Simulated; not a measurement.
# Ni in Im-3m, not its usual structure: which magnetic order is lowest

Aim: find out whether Ni in Im-3m, not its usual structure carries moments, and which collinear order costs least.

Calculated with an electronic-structure code; PBEsol; plane-wave spin-polarised DFT, collinear, default PAW files, self-consistent single point.

This is a report of a sequence of runs, with most program output left out.

This is not the structure that Ni takes at ambient pressure and room temperature (fcc); it is a model or a phase of other conditions.

**1. Set-up**

Symmetry: Im-3m, No. 229, cubic system. Conventional cell: a = 2.767 Å, b = 2.767 Å, c = 2.767 Å, α = 90.00°, β = 90.00°, γ = 90.00°. Nearest to Ni lie 8 Ni at 2.40 Å.

**2. Order 1, typed as ferro +**

The first start has every moment pointing the same way.

input.yaml reads:

```yaml
crystal:
  lattice:
    - [-1.38371547, 1.38371547, 1.38371547]
    - [1.38371547, -1.38371547, 1.38371547]
    - [1.38371547, 1.38371547, -1.38371547]
  atoms:
    - { symbol: Ni, position: [0.0, 0.0, 0.0], spin: 1.0 }
magnetization:
  spin_polarized: true
kpoints:
  mp_grid: { grid: [18, 18, 18] }
hamiltonian:
  xc: pbesol
scf:
  occupations: { method: fermi_dirac, width: 0.15 }
  lower_state_search: "off"
checkpoint:
  write: ground.run
  compress: false
  write_wavefunctions: false
  write_every: 100000
```

Command:

```sh
$ dft run input.yaml --threads 2 --pin off --max-ram 5120MiB --backend cpu --events-out ev --progress --plain --runs-dir out
```

It took 2.6 s on 2 threads of Arm Neoverse V2, shared host; peak memory 0.28 GiB.

Site moment by atom:

| atom | site moment (μB) |
| --- | --- |
| Ni1 | 0.449 |

The run ends ferromagnetic, with moments up to 0.449 μB.

**3. Start 2: antiferro q=(1/2,1/2,1/2) +−**

Wavevectors q are in fractions of the reciprocal vectors of the first cell as typed.

Now an order with opposed moments, at the same cutoff and smearing.

This order needs a doubled cell of 2 atoms.

input.yaml, the sections that differ from step 2:

```yaml
crystal:
  lattice:
    - [-2.76743094, 2.76743094, 2.76743094]
    - [0.0, 0.0, 2.76743094]
    - [0.0, 2.76743094, 0.0]
  atoms:
    - { symbol: Ni, position: [0.0, 0.0, 0.0], spin: 1.0 }
    - { symbol: Ni, position: [0.5, 0.0, 0.0], spin: -1.0 }
kpoints:
  mp_grid: { grid: [9, 18, 18] }
# magnetization, hamiltonian, scf, checkpoint: as in step 2
```

It took 2.8 s on 2 threads; peak memory 0.33 GiB; 5.3 s of CPU time.

The site moment vanishes on all atoms.

The run ends non-magnetic by the rule used here (no moment over 0.15 μB; the largest is 0.000), 2.78 meV an atom above the first run in free energy.

**4. Run 3 (antiferro q=(0,0,1/2) +−)**

The density is converged from the given moments; the state reached depends on that start.

The cell is doubled to 2 atoms to hold this order.

This run holds the same structure in another cell (a 4.793 → 2.397 Å, b 2.767 → 2.397 Å, c 2.767 → 4.793 Å, α 90.0 → 109.5°, β 54.7 → 109.5°, γ 54.7 → 109.5°).

input.yaml, the sections that differ from step 3:

```yaml
crystal:
  lattice:
    - [-1.38371547, 1.38371547, 1.38371547]
    - [1.38371547, -1.38371547, 1.38371547]
    - [2.76743094, 2.76743094, -2.76743094]
  atoms:
    - { symbol: Ni, position: [0.0, 0.0, 0.0], spin: 1.0 }
    - { symbol: Ni, position: [0.0, 0.0, 0.5], spin: -1.0 }
kpoints:
  mp_grid: { grid: [18, 18, 9] }
# magnetization, hamiltonian, scf, checkpoint: as in step 3
```

Run time: 11 s. Hardware: 2 threads; peak memory 0.51 GiB; 21 s of CPU time.

The site moment vanishes on all atoms.

The run ends non-magnetic by the rule used here (no moment over 0.15 μB; the largest is 0.000), 2.78 meV an atom above the first run in free energy.

**5. Ranking**

Lowest of the starts tried; no proof of the ground state; «order kept» is no where a typed moment turned over or fell under 0.15 μB. Ranking, by row:

| typed order | final state | order kept | energy over the lowest (meV an atom) | energy (meV a magnetic atom) | largest moment (μB) | net moment (μB a cell) | atoms |
| --- | --- | --- | --- | --- | --- | --- | --- |
| ferro + | ferromagnetic | yes | 0 | 0 | 0.449 | 0.429 | 1 |
| antiferro q=(0,0,1/2) +- | non-magnetic | no | 2.778 | 2.778 | 0 | 0 | 2 |
| antiferro q=(1/2,1/2,1/2) +- | non-magnetic | no | 2.778 | 2.778 | 0 | 0 | 2 |

**6. What came out**

* lowest state found: ferromagnetic (typed ferro +)
* largest site moment in that state: 0.449 μB
* net moment a cell in that state: 0.43 μB
* next state: non-magnetic, 2.78 meV a magnetic atom higher

What this shows: Of the runs that finished, the ferromagnetic state from the start «ferro +» lies lowest, with moments up to 0.449 μB, 2.8 meV a magnetic atom below the next, a non-magnetic state. That difference is the free energy gained by forming the moments at this smearing; at zero width it is larger. 2 of 3 starts lost or turned typed moments, so their energies belong to the state reached, not the one typed. These are free energies at a smearing of 0.15 eV; extrapolated to zero width the step to the next state is 8.07 meV a magnetic atom.

To bear in mind: Only free energies at a smearing of 0.15 eV are compared; with states at the Fermi level the differences shift at zero width. Only 2 distinct collinear end states were compared; further patterns, canted and longer-period orders are not in the ranking. The cell is a computed entry of a database, at its computed volume; whether it is the phase that this substance takes at low temperature was not checked, so the results belong to this structure alone. The program's own search for lower states was off in the run that this rests on.

[Logs and program files are shortened in this print: banners, set-up blocks, solver, clock and traceback lines can be left out without a mark of their own.]

[Logs are printed without paths, hosts, clocks, repeated set-up lines and the standing remarks that a program may print on its own settings, such as how far it seeks lower states.]

[Hosts, paths, dates, database ids (printed as entryN), source tags and the programs' standing remarks are cut or masked in the printed files.]

[Where a cell is said to come from a database of computed structures, the database is the Materials Project.]
